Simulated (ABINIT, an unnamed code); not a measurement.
## LiBe (Pm-3m): zone-centre phonons

Aim: the zone-centre modes of LiBe (Pm-3m).

Method: DFT LDA, scalar-relativistic, plane waves, PseudoDojo norm-conserving pseudopotentials, in ABINIT 10.8.3.

Report form: the programs' logs are mostly left out.

## Step 1: Starting point

It takes space group Pm-3m (No. 221, cubic). The conventional cell has a = 2.811 Å, b = 2.811 Å, c = 2.811 Å, α = 90.00°, β = 90.00°, γ = 90.00°. Li has 8 Be at 2.43 Å nearest. Be has 8 Li at 2.43 Å nearest. Farther neighbours are not listed.

## Step 2: A first look

A first run with smearing and empty bands tells whether the crystal has a gap, which decides between fixed occupations and smearing later on.

The input, probe.abi:

```
# ground state
tolvrs 1.0d-08
prtden 1
prtwf 1

# basis, mesh and filling
ecut 38.0
ngkpt 6 6 6
nshiftk 1
shiftk 0.0 0.0 0.0
istwfk *1
occopt 7
tsmear 0.005
nband 9
nstep 100
diemac 9.0
prtebands 0
prtgsr 0

# cell and atoms
acell 3*1.0 Angstrom
rprim 
    2.811153 0.0 0.0
    0.0 2.811153 0.0
    0.0 0.0 2.811153
ntypat 2
znucl 3 4
natom 2
typat 1 2
xred 
    0.0 0.0 0.0
    0.5 0.5 0.5
pp_dirpath "./pseudo"
pseudos "Li.upf, Be.upf"
```

Command:

```console
OMP_NUM_THREADS=1 mpirun -n 4 abinit probe.abi > probe.log
```

This step gave:

- volume per atom: 11.11 Å³
- pressure: -2.980 GPa
- gap on the k-mesh: 0 eV

No gap opens on this mesh, so smearing is kept; the printed pressure holds the stress of the finite basis too.

## Step 3: Relaxation

The harmonic expansion needs vanishing forces, and a free crystal bears no stress, so cell and atoms are brought to rest. Stress is more sensitive to the basis than forces are: the last 3 Ha under the cutoff are smoothed with ecutsm, and the cutoff is raised above that of the later runs.

The input, relax.abi:

```
# relaxation
ionmov 2
optcell 2
dilatmx 1.08
ntime 40
tolmxf 1.0d-05
tolvrs 1.0d-14
prtwf 0
prtden 0
chksymtnons 0

# basis, mesh and filling
ecut 47.0
ecutsm 3.0
ngkpt 12 12 12
nshiftk 1
shiftk 0.0 0.0 0.0
istwfk *1
occopt 7
tsmear 0.01
nband 9
nstep 100
diemac 1000000.0
prtebands 0
prtgsr 0

# cell and atoms
acell 3*1.0 Angstrom
rprim 
    2.811153 0.0 0.0
    0.0 2.811153 0.0
    0.0 0.0 2.811153
ntypat 2
znucl 3 4
natom 2
typat 1 2
xred 
    0.0 0.0 0.0
    0.5 0.5 0.5
pp_dirpath "./pseudo"
pseudos "Li.upf, Be.upf"
```

Command:

```console
OMP_NUM_THREADS=1 mpirun -n 4 abinit relax.abi > relax.log
```

Relaxation path:

```
step  energy less that of the first step (eV)  largest force (eV/Å)  volume (Å³)
   1                                   0.0000                0.0000        22.22
   2                                  -0.0028                0.0000        22.03
   3                                  -0.0102                0.0000        20.98
   4                                  -0.0102                0.0000        21.04
   5                                  -0.0102                0.0000        21.04
```

```
conventional cell, symmetrised  before  after  change
                         a (Å)   2.811  2.761  -1.8 %
                         b (Å)   2.811  2.761  -1.8 %
                         c (Å)   2.811  2.761  -1.8 %
              volume (Å³/atom)   11.11  10.52  -5.3 %
```

The relaxed structure:

```
Li Be
1.0
     2.76053    0.00000    0.00000
     0.00000    2.76053    0.00000
     0.00000    0.00000    2.76053
Li Be
1 1
Direct
  0.00000 0.00000 0.00000
  0.50000 0.50000 0.50000
```

Read from the output:

| Quantity | Value |
| --- | --- |
| volume per atom | 10.52 Å³ |
| pressure | -1.46e-5 GPa |

The volume changes by -5.3 % in this run and stands -5.3 % from the first cell.

## Step 4: Ground state

First-order wavefunctions inherit every error of the ground state, hence the very tight tolvrs. Smearing stays on, as the first look found no gap above 0.3 eV.

The input, gs.abi:

```
# ground state
tolvrs 1.0d-16
prtden 1
prtwf 1

# basis, mesh and filling
ecut 38.0
ngkpt 12 12 12
nshiftk 1
shiftk 0.0 0.0 0.0
istwfk *1
occopt 7
tsmear 0.01
nband 9
nstep 100
diemac 1000000.0
prtebands 0
prtgsr 0

# cell and atoms
acell 3*1.0 Angstrom
rprim 
    2.760526075 0.0 0.0
    0.0 2.760526075 0.0
    0.0 0.0 2.760526075
ntypat 2
znucl 3 4
natom 2
typat 1 2
xred 
    0.0 0.0 0.0
    0.5 0.5 0.5
pp_dirpath "./pseudo"
pseudos "Li.upf, Be.upf"
```

Command:

```console
OMP_NUM_THREADS=1 mpirun -n 4 abinit gs.abi > gs.log
```

Read from the output:

```
pressure : -0.6386 GPa
```

The cell stands at -0.64 GPa: the relaxation ran with a smoothed and higher cutoff, and the difference is a stress of the finite basis.

## Step 5: Zone-centre response

At q = 0 one unit cell holds all displacements. The response is solved for single atoms along the cell's directions, and symmetry skips those that follow from others. The crystal is treated as a metal, which screens a static field, so no field response is asked.

The input, dfpt_gamma.abi:

```

# common to the responses
getwfk_filepath "gso_WFK"
kptopt 2
nqpt 1
qpt 0.0 0.0 0.0
asr 0
chneut 0

# displacements
rfphon 1
rfatpol 1 2
rfdir 1 1 1
tolvrs 1.0d-10
prtwf 0

# basis, mesh and filling
ecut 38.0
ngkpt 12 12 12
nshiftk 1
shiftk 0.0 0.0 0.0
istwfk *1
occopt 7
tsmear 0.01
nband 9
nstep 100
diemac 1000000.0
prtebands 0
prtgsr 0

# cell and atoms
acell 3*1.0 Angstrom
rprim 
    2.760526075 0.0 0.0
    0.0 2.760526075 0.0
    0.0 0.0 2.760526075
ntypat 2
znucl 3 4
natom 2
typat 1 2
xred 
    0.0 0.0 0.0
    0.5 0.5 0.5
pp_dirpath "./pseudo"
pseudos "Li.upf, Be.upf"
```

Command:

```console
OMP_NUM_THREADS=1 mpirun -n 4 abinit dfpt_gamma.abi > dfpt_gamma.log
```

This step gave:

```
largest acoustic frequency at the zone centre before the sum rule : -3.01 cm⁻¹
highest optical zone-centre mode (no LO-TO term)                  : 577.2 cm⁻¹
lowest optical zone-centre mode                                   : 577.2 cm⁻¹
```

The acoustic modes at Γ come out as far as 3.0 cm⁻¹ from zero, where they should vanish, a small numerical error.

## Step 6: Modes with the sum rule

anaddb reads the merged derivatives and imposes the acoustic sum rule.

The input, anaddb.abi:

```
ddb_filepath "gamma_DDB"
output_file "anaddb.abo"
outdata_prefix "anaddb"
asr 1
chneut 1
enunit 2
eivec 1
nph1l 1
qph1l 0.0 0.0 0.0 1.0
```

The input, mrgddb.in:

```
gamma_DDB
merged
2
dfpt_gammao_DDB
gso_DDB
```

Command:

```console
mrgddb < mrgddb.in > mrgddb.log
OMP_NUM_THREADS=1 anaddb anaddb.abi > anaddb.log
```

No LO-TO term; unit eigenvectors of the mass-weighted matrix, from anaddb's displacements. The modes at Γ (shares of kinetic energy by element, %):

```
mode  frequency (cm⁻¹)  symmetry  Li %  Be %
   1               0.0  acoustic    44    56
   2               0.0  acoustic    44    56
   3               0.0  acoustic    44    56
   4             577.2       T1u    56    44
   5             577.2       T1u    56    44
   6             577.2       T1u    56    44
```

Displacements in mode 4 (577.2 cm⁻¹), the largest set to 1:
```
Li1  0.00  0.00  1.00
Be2  0.00  0.00 -0.77
```

The rule moves no optical mode by more than 0.1 cm⁻¹.

## Step 7: A second program

A second program on the same cell, potentials, cutoff and meshes tests the implementation of the phonon response, not its convergence.

This step: DFT LDA, scalar-relativistic, plane waves, PseudoDojo norm-conserving pseudopotentials (unnamed code).

The input, input.yaml:

```yaml
crystal:
  lattice:
    - [2.7605260749, 0.0, 0.0]
    - [0.0, 2.7605260749, 0.0]
    - [0.0, 0.0, 2.7605260749]
  atoms:
    - { symbol: Li, position: [0.0, 0.0, 0.0] }
    - { symbol: Be, position: [0.5, 0.5, 0.5] }
kpoints:
  mp_grid: { grid: [12, 12, 12] }
hamiltonian:
  xc: lda
  pseudopotentials: { kind: nc, accuracy: standard }
scf:
  occupations: { method: gaussian, width: 0.27211 }
output:
  eigenvalues: true
basis:
  ecutwfc: 1034.033
phonons:
  method: dfpt
  qmesh: [4, 4, 4]
  temperatures: { t_max: 1000, t_step: 50 }
  qpath:
    path:
      - [[0.0, 0.0, 0.0], [0.0, 0.5, 0.0], [0.5, 0.5, 0.0], [0.0, 0.0, 0.0], [0.5, 0.5, 0.5], [0.0, 0.5, 0.0]]
      - [[0.5, 0.5, 0.5], [0.5, 0.5, 0.0]]
    npoints: 10
```

Command:

```console
dft run input.yaml --threads 4 --pin off --max-ram 8192MiB --backend cpu --events-out ev --progress --plain --runs-dir out
```

The job ended after 3.2 min (4 threads; peak memory 1.4 GiB; 11 min of CPU time).

Numbers from this step:

```
sum-rule residual before enforcement                               : 1.22e-5 eV/Å²
lowest frequency on the path                                       : -105.6 cm⁻¹
share of modes beyond 3i cm⁻¹ on the dense interpolated mesh       : 0.0302
lowest mode on the q mesh (acoustic ones at the zone centre apart) : -105.6 cm⁻¹
```

Frequencies (cm⁻¹) at each irreducible wavevector; negative means imaginary. Frequencies by wavevector:

```
 q (fractions)  star  mode 1  mode 2  mode 3  mode 4  mode 5  mode 6
         0 0 0     1       0       0       0   577.2   577.2   577.2
      0 0 0.25     6   158.6   232.4   232.4   495.2   538.7   538.7
      0 0 -0.5     3   129.1   404.4   404.4   442.9   442.9   455.9
   0 0.25 0.25    12  -46.32   267.1   300.5   444.9   502.9   538.6
   0 0.25 -0.5    12  -25.69   169.4   417.5   423.4   502.1   528.9
   0 -0.5 -0.5     3  -105.6  -105.6     412   442.4   553.8   553.8
0.25 0.25 0.25     8   210.4   210.4     253   456.2   513.4   513.4
0.25 0.25 -0.5    12   117.5   218.6   298.2   475.7   481.8   538.2
0.25 -0.5 -0.5     6   170.9   170.9   315.2   457.2   537.7   537.7
-0.5 -0.5 -0.5     1   281.6   281.6   281.6   516.5   516.5   516.5
```

No LO-TO term; unit eigenvectors of the mass-weighted matrix. The modes at Γ (shares of kinetic energy by element, %):

```
mode  frequency (cm⁻¹)  symmetry  Li %  Be %
   1               0.0       T1u    44    56
   2               0.0       T1u    44    56
   3               0.0       T1u    44    56
   4             577.2       T1u    56    44
   5             577.2       T1u    56    44
   6             577.2       T1u    56    44
```

The first program did not finish its set of wavevectors, so the full set rests on the unnamed code alone.

## Step 8: Results

| Item | Value |
| --- | --- |
| space group after relaxation | Pm-3m |
| volume per atom | 10.5 Å³ |
| highest optical zone-centre mode (no LO-TO term) | 577.2 cm⁻¹ |
| imaginary optical modes at the zone centre (no q mesh in this session from this program) | none |

At the LDA level the optical modes of LiBe (Pm-3m) at the zone centre lie at 577 cm⁻¹. The base run prints -0.64 GPa, mostly the error of a finite basis; the relaxation, with a smoothed and higher cutoff, had brought the cell to rest. These are harmonic frequencies at zero temperature: anharmonic shifts and linewidths and thermal expansion are left out. In a metal the frequencies hang on the k mesh and the smearing, most of all near Kohn anomalies. The runs are without spin polarisation, although the cell has an odd electron count or an open d or f shell, so a magnetic state was not tested. The unnamed code warns that the cutoff lies 14 % under the one recommended for these files. A run on a mesh of wavevectors was begun and cut off at its time limit; it is not shown, and nothing is said of wavevectors that it left out. The structure comes from a database and need not be the phase that is stable at ambient conditions.

[Host names and launcher messages were left out of these logs when they were recorded.]

[Logs are printed without paths, hosts, clocks, repeated set-up lines and the standing remarks that a program may print on its own settings, such as how far it seeks lower states.]

[Hosts, paths, dates, database ids (printed as entryN), source tags and the programs' standing remarks are cut or masked in the printed files.]
